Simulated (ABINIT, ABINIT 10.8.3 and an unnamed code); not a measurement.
**K2H6Pt (Fm-3m): one GW calculation in two programs**

Aim: repeat a many-body step on K2H6Pt (Fm-3m) in a second program.

Main program and level: ABINIT 10.8.3 and the unnamed code; LDA and many-body steps on it, plane waves.

Report form: the programs' logs are mostly left out.

## Step 1: The starting structure

The structure is cubic, space group Fm-3m (No. 225). The conventional cell has a = 8.120 Å, b = 8.120 Å, c = 8.120 Å, α = 90.00°, β = 90.00°, γ = 90.00°. Nearest to K lie 12 H at 2.90 Å. Nearest to H lie 1 Pt at 1.64 Å and 4 H at 2.32 Å and 4 K at 2.90 Å. Pt has 6 H at 1.64 Å nearest. Farther neighbours are not listed.

The cell and positions are those that the Materials Project relaxed with its own functionals (PBE, PBE+U or r2SCAN), kept fixed. Spin-orbit coupling is left out unless a step names it.

## Step 2: Empty states on the mesh, 2×2×2 mesh, 260 bands

This step: ABINIT 10.8.3; DFT, LDA, plane waves, norm-conserving pseudopotentials.

The sums over transitions need many empty states on a uniform mesh; this step solves for them.

The input, run.abi:

```
acell 3*1.0 Angstrom
rprim 
  0.000000000000 4.060020550000 4.060020550000
  4.060020550000 0.000000000000 4.060020550000
  4.060020550000 4.060020550000 0.000000000000
ntypat 3
znucl 19 1 78
natom 9
typat 1 1 2 2 2 2 2 2 3
xred 
  0.750000000000 0.750000000000 0.750000000000
  0.250000000000 0.250000000000 0.250000000000
  0.797862200000 0.797862200000 0.202137800000
  0.202137800000 0.797862200000 0.202137800000
  0.797862200000 0.202137800000 0.202137800000
  0.202137800000 0.202137800000 0.797862200000
  0.797862200000 0.202137800000 0.797862200000
  0.202137800000 0.797862200000 0.797862200000
  0.000000000000 0.000000000000 0.000000000000
pp_dirpath "pseudos"
pseudos "K.upf, H.upf, Pt.upf"
ecut 34
ngkpt 2 2 2
nshiftk 1
shiftk 0 0 0
kptopt 1
chksymbreak 0
iscf -2
irdden 1
istwfk *1
nband 260
nbdbuf 22
tolwfr 1e-09
nstep 60
prtvol 0
indata_prefix "in"
outdata_prefix "out"
tmpdata_prefix "tmp"
```

Command:

```console
> OMP_NUM_THREADS=1 mpirun -n 4 abinit run.abi > log
```

Numbers from this step:

| Property | Result |
| --- | --- |
| gap | 3.719 eV |
| k of the valence top | 0.5, 0, 0 |
| k of the conduction bottom | 0.5, 0.5, 0 |
| least direct gap | 3.838 eV |
| k points computed | 3 |
| lowest point of the top converged band, above the valence top | 74.7282 eV |

On this mesh the gap is 3.719 eV.

The density comes from a self-consistent run that is not shown.

## Step 3: Screening, 2×2×2 mesh, 109 bands, screening to 114.3 eV

The RPA dielectric matrix is built and inverted for each q.

This step: RPA screening on LDA, plane waves, norm-conserving pseudopotentials.

run.abi: that of step 2 with these lines changed.

```diff
@@ -27,10 +27,11 @@
 chksymbreak 0
-iscf -2
-irdden 1
 istwfk *1
-nband 260
-nbdbuf 22
-tolwfr 1e-09
-nstep 60
-prtvol 0
+occopt 1
+irdwfk 1
+optdriver 3
+nband 109
+ecuteps 4.2
+inclvkb 2
+awtr 1
+symchi 1
 indata_prefix "in"
```

Numbers from this step:

- ε∞ with local fields, on this mesh, along the program's q direction: 3.002
- the same without local fields: 3.868
- plasma frequency: 20.80 eV
- plane waves in the screening matrix: 339

Local fields lower ε∞ by 22 %. On a Γ-centred mesh this coarse the value itself is usually too large, while a short band sum pulls it down.

## Step 4: ABINIT, norm-conserving, Godby-Needs plasmon pole

The self-energy is evaluated for the states that the input lists, and the levels follow from it, in one-shot runs by the linearised quasiparticle equation.

This step: G0W0 on LDA, plane waves, norm-conserving pseudopotentials.

run.abi: that of step 3 with these lines changed.

```diff
@@ -30,8 +30,19 @@
 irdwfk 1
-optdriver 3
+optdriver 4
 nband 109
+gwcalctyp 0
+ecutsigx 34
+symsigma 1
+nkptgw 3
+kptgw 
+  0.5000000000 0.0000000000 0.0000000000
+  0.5000000000 0.5000000000 0.0000000000
+  0.0000000000 0.0000000000 0.0000000000
+bdgw 
+  20 23
+  20 23
+  19 24
 ecuteps 4.2
-inclvkb 2
-awtr 1
-symchi 1
+irdscr 1
+ppmodel 1
 indata_prefix "in"
```

Numbers from this step:

```
G0W0 gap on the points computed              : 6.066 eV
starting gap on the mesh                     : 3.719 eV
k of the valence top                         : 0.5, 0, 0
k of the conduction bottom                   : 0.5, 0.5, 0
Z at the valence top                         : 0.822
Z at the conduction bottom                   : 0.851
least direct G0W0 gap on the computed points : 6.234 eV
```

The gap on the mesh goes from 3.72 eV to 6.07 eV, a correction of +2.35 eV.

## Step 5: Screening, 2×2×2 mesh, 109 bands, screening to 114.3 eV

This step: RPA screening on LDA, plane waves, norm-conserving pseudopotentials.

run.abi: that of step 4 with these lines changed.

```diff
@@ -30,19 +30,14 @@
 irdwfk 1
-optdriver 4
+optdriver 3
 nband 109
-gwcalctyp 0
-ecutsigx 34
-symsigma 1
-nkptgw 3
-kptgw 
-  0.5000000000 0.0000000000 0.0000000000
-  0.5000000000 0.5000000000 0.0000000000
-  0.0000000000 0.0000000000 0.0000000000
-bdgw 
-  20 23
-  20 23
-  19 24
 ecuteps 4.2
-irdscr 1
-ppmodel 1
+inclvkb 2
+awtr 1
+symchi 1
+gwcalctyp 2
+nfreqre 16
+freqremax 40 eV
+nfreqim 8
+spmeth 1
+nomegasf 120
 indata_prefix "in"
```

This step gave:

```
ε∞ with local fields, on this mesh, along the program's q direction : 3.031
the same without local fields                                       : 3.917
plasma frequency                                                    : 20.80 eV
plane waves in the screening matrix                                 : 339
```

## Step 6: ABINIT, norm-conserving, contour deformation

This step: G0W0 on LDA, plane waves, norm-conserving pseudopotentials.

run.abi: that of step 5 with these lines changed.

```diff
@@ -30,14 +30,18 @@
 irdwfk 1
-optdriver 3
+optdriver 4
 nband 109
+gwcalctyp 2
+ecutsigx 34
+symsigma 1
+nkptgw 3
+kptgw 
+  0.5000000000 0.0000000000 0.0000000000
+  0.5000000000 0.5000000000 0.0000000000
+  0.0000000000 0.0000000000 0.0000000000
+bdgw 
+  20 23
+  20 23
+  19 24
 ecuteps 4.2
-inclvkb 2
-awtr 1
-symchi 1
-gwcalctyp 2
-nfreqre 16
-freqremax 40 eV
-nfreqim 8
-spmeth 1
-nomegasf 120
+irdscr 1
 indata_prefix "in"
```

Numbers from this step:

- G0W0 gap on the points computed: 5.977 eV
- starting gap on the mesh: 3.719 eV
- k of the valence top: 0.5, 0, 0
- k of the conduction bottom: 0.5, 0.5, 0
- Z at the valence top: 0.794
- Z at the conduction bottom: 0.829
- least direct G0W0 gap on the computed points: 6.143 eV

Against G0W0 in ABINIT (2×2×2 mesh, 109 bands, screening to 114.3 eV, Godby-Needs plasmon pole), the gap moves by −0.089 eV.

## Step 7: unnamed code, norm-conserving, Godby-Needs plasmon pole

This step: unnamed code; G0W0 on LDA, plane waves, norm-conserving pseudopotentials.

Now the one-shot GW correction: screening in the RPA, then the self-energy of the levels asked for.

The input, input.yaml:

```yaml
crystal:
  lattice:
    - [0.0, 4.06002055, 4.06002055]
    - [4.06002055, 0.0, 4.06002055]
    - [4.06002055, 4.06002055, 0.0]
  atoms:
    - { symbol: K, position: [0.75, 0.75, 0.75] }
    - { symbol: K, position: [0.25, 0.25, 0.25] }
    - { symbol: H, position: [0.7978622, 0.7978622, 0.2021378] }
    - { symbol: H, position: [0.2021378, 0.7978622, 0.2021378] }
    - { symbol: H, position: [0.7978622, 0.2021378, 0.2021378] }
    - { symbol: H, position: [0.2021378, 0.2021378, 0.7978622] }
    - { symbol: H, position: [0.7978622, 0.2021378, 0.7978622] }
    - { symbol: H, position: [0.2021378, 0.7978622, 0.7978622] }
    - { symbol: Pt, position: [0.0, 0.0, 0.0] }
kpoints:
  mp_grid: { grid: [2, 2, 2] }
hamiltonian:
  xc: lda
  pseudopotentials: { kind: nc, accuracy: standard }
scf:
  occupations: { method: fixed }
gw:
  n_empty_bands: 88
  ecut_chi: 114.29
  qp_bands: [v2, c2]
  qp_kpoints: [[0.5, 0.0, 0.0], [0.5, 0.5, 0.0], [0.0, 0.0, 0.0]]
  screening: { model: godby_needs }
  pair_densities: pseudo
  plasmon_pole_fit_frequency: 20.8005
basis:
  ecutwfc: 925.19
```

Command:

```console
> dft run input.yaml --threads 4 --pin off --max-ram 7372MiB --backend cpu --events-out ev --progress --plain --runs-dir out
```

Wall time 5.3 s (4 threads); peak memory 0.69 GiB; 19 s of CPU time.

This step gave:

- G0W0 gap on the points computed: 6.156 eV
- starting gap on the mesh: 3.704 eV
- Z at the valence top: 0.8115
- Z at the conduction bottom: 0.8418
- k of the valence top: 0, 0, -0.5
- k of the conduction bottom: 0, -0.5, -0.5
- gap by the linearised equation: 6.175 eV

Against G0W0 in ABINIT (2×2×2 mesh, 109 bands, screening to 114.3 eV, Godby-Needs plasmon pole), the gap moves by +0.090 eV.

## Step 8: unnamed code, PAW, contour deformation

This step: G0W0 on LDA, plane waves, PAW.

input.yaml: that of step 7 with these lines changed.

```diff
@@ -19,3 +19,2 @@
   xc: lda
-  pseudopotentials: { kind: nc, accuracy: standard }
 scf:
@@ -27,6 +26,2 @@
   qp_kpoints: [[0.5, 0.0, 0.0], [0.5, 0.5, 0.0], [0.0, 0.0, 0.0]]
-  screening: { model: godby_needs }
-  pair_densities: pseudo
-  plasmon_pole_fit_frequency: 20.8005
-basis:
-  ecutwfc: 925.19
+  screening: { model: contour_deformation }
```

Elapsed: 3 s, on 4 threads; peak memory 0.47 GiB; 9.5 s of CPU time.

This step gave:

```
G0W0 gap on the points computed : 6.096 eV
starting gap on the mesh        : 3.703 eV
Z at the valence top            : 0.7902
Z at the conduction bottom      : 0.8242
k of the valence top            : 0, 0, -0.5
k of the conduction bottom      : 0, -0.5, -0.5
gap by the linearised equation  : 6.137 eV
```

Against G0W0 in ABINIT (2×2×2 mesh, 109 bands, screening to 114.3 eV, contour deformation), the gap moves by +0.119 eV.

## Step 9: unnamed code, norm-conserving, contour deformation

This step: G0W0 on LDA, plane waves, norm-conserving pseudopotentials.

input.yaml: that of step 8 with these lines changed.

```diff
@@ -19,2 +19,3 @@
   xc: lda
+  pseudopotentials: { kind: nc, accuracy: standard }
 scf:
@@ -27 +28,4 @@
   screening: { model: contour_deformation }
+  pair_densities: pseudo
+basis:
+  ecutwfc: 925.19
```

Wall time 5.2 s (4 threads); peak memory 0.69 GiB; 18 s of CPU time.

This step gave:

```yaml
g0w0_gap_on_the_points_computed: 6.092 eV
starting_gap_on_the_mesh: 3.704 eV
k_of_the_valence_top: 0, 0, -0.5
k_of_the_conduction_bottom: 0, -0.5, -0.5
gap_by_the_linearised_equation: 6.132 eV
```

Against G0W0 in ABINIT (2×2×2 mesh, 109 bands, screening to 114.3 eV, contour deformation), the gap moves by +0.115 eV.

## Step 10: Side by side

Times are wall times on the hardware named with each run, good to a factor of about two.

```tsv
run	mesh	bands	screening cutoff (eV)	DFT gap (eV)	gap on the mesh (eV)	direct (eV)	ε∞ used	time
ABINIT, norm-conserving, Godby-Needs plasmon pole	2×2×2	109	114.3	3.719	6.066	6.234	3.00	-
ABINIT, norm-conserving, contour deformation	2×2×2	109	114.3	3.719	5.977	6.143	3.03	-
unnamed code, norm-conserving, Godby-Needs plasmon pole	2×2×2	109	114.29	3.704	6.156	-	3.01	5.3 s
unnamed code, PAW, contour deformation	2×2×2	109	114.29	3.703	6.096	-	3.01	3 s
unnamed code, norm-conserving, contour deformation	2×2×2	109	114.29	3.704	6.092	-	3.01	5.2 s
```

## Step 11: Summary of results

| Quantity | Value |
| --- | --- |
| ABINIT, norm-conserving, Godby-Needs plasmon pole | 6.066 eV |
| ABINIT, norm-conserving, contour deformation | 5.977 eV |
| unnamed code, norm-conserving, Godby-Needs plasmon pole | 6.156 eV |
| unnamed code, PAW, contour deformation | 6.096 eV |
| unnamed code, norm-conserving, contour deformation | 6.092 eV |
| known limits | not at the basis limit; no spin polarisation; d states lean on the start; no spin-orbit coupling; coarse k mesh |

unnamed code, norm-conserving, Godby-Needs plasmon pole lies +0.090 eV from ABINIT, norm-conserving, Godby-Needs plasmon pole; the starts differ by −0.015 eV and the shifts by +0.105 eV. The unnamed code solves the quasiparticle equation for its root while ABINIT linearises it; linearised, the unnamed code gives 6.176 eV, +0.110 eV from ABINIT. The unnamed code, PAW, contour deformation lies +0.119 eV from ABINIT, norm-conserving, contour deformation; the starts differ by −0.016 eV and the shifts by +0.135 eV. The unnamed code solves the quasiparticle equation for its root while ABINIT linearises it; linearised, the unnamed code gives 6.137 eV, +0.160 eV from ABINIT. The unnamed code, norm-conserving, contour deformation lies +0.115 eV from ABINIT, norm-conserving, contour deformation; the starts differ by −0.015 eV and the shifts by +0.129 eV. The unnamed code solves the quasiparticle equation for its root while ABINIT linearises it; linearised, the unnamed code gives 6.132 eV, +0.155 eV from ABINIT. Rows with PAW differ in potentials and in the treatment of core-valence exchange; only pairs with norm-conserving files and the same frequency model test the programs themselves. The unnamed code builds its density on the GW mesh itself and its time holds the whole chain; ABINIT read a density from a denser mesh. Bands and cutoff are finite, so the gap is not at the basis limit. The miss can reach some tenths of an eV and take either sign; the mesh is an error of its own. The 2×2×2 mesh is coarse for this cell (its supercell is 11 Å along the shortest edge). The RPA ε∞ on it, from the LDA start, is 3.01; such meshes misread the long-range screening, most where the gap is narrow. The runs have no spin polarisation. For a closed low-spin shell that is the natural state; where a d or f shell is open it is a constraint, and the gap is then not the crystal's own. With d states at the gap, one-shot GW leans hard on its start. The many-body steps are scalar-relativistic: spin-orbit coupling is not in them.

[Paths, hosts, dates, memory and timing lines, banners, echoed tables and standing remarks are left out of the program output.]

[Logs are printed without paths, hosts, clocks, repeated set-up lines and the standing remarks that a program may print on its own settings, such as how far it seeks lower states.]

[Runs of the session that timed out or met a known fault of the program may be left out.]

[Hosts, paths, dates, database ids (printed as entryN), source tags and the programs' standing remarks are cut or masked in the printed files.]

[G0W0 gaps are taken among the corrected bands and points alone; a level outside them can change the order at an edge.]

[Where the unnamed code stands beside ABINIT at settings called matched, ABINIT's density can come from a denser mesh and the files from another edition; pairs whose starting gaps differed by over 0.03 eV were left out, so agreement reads better than it is.]
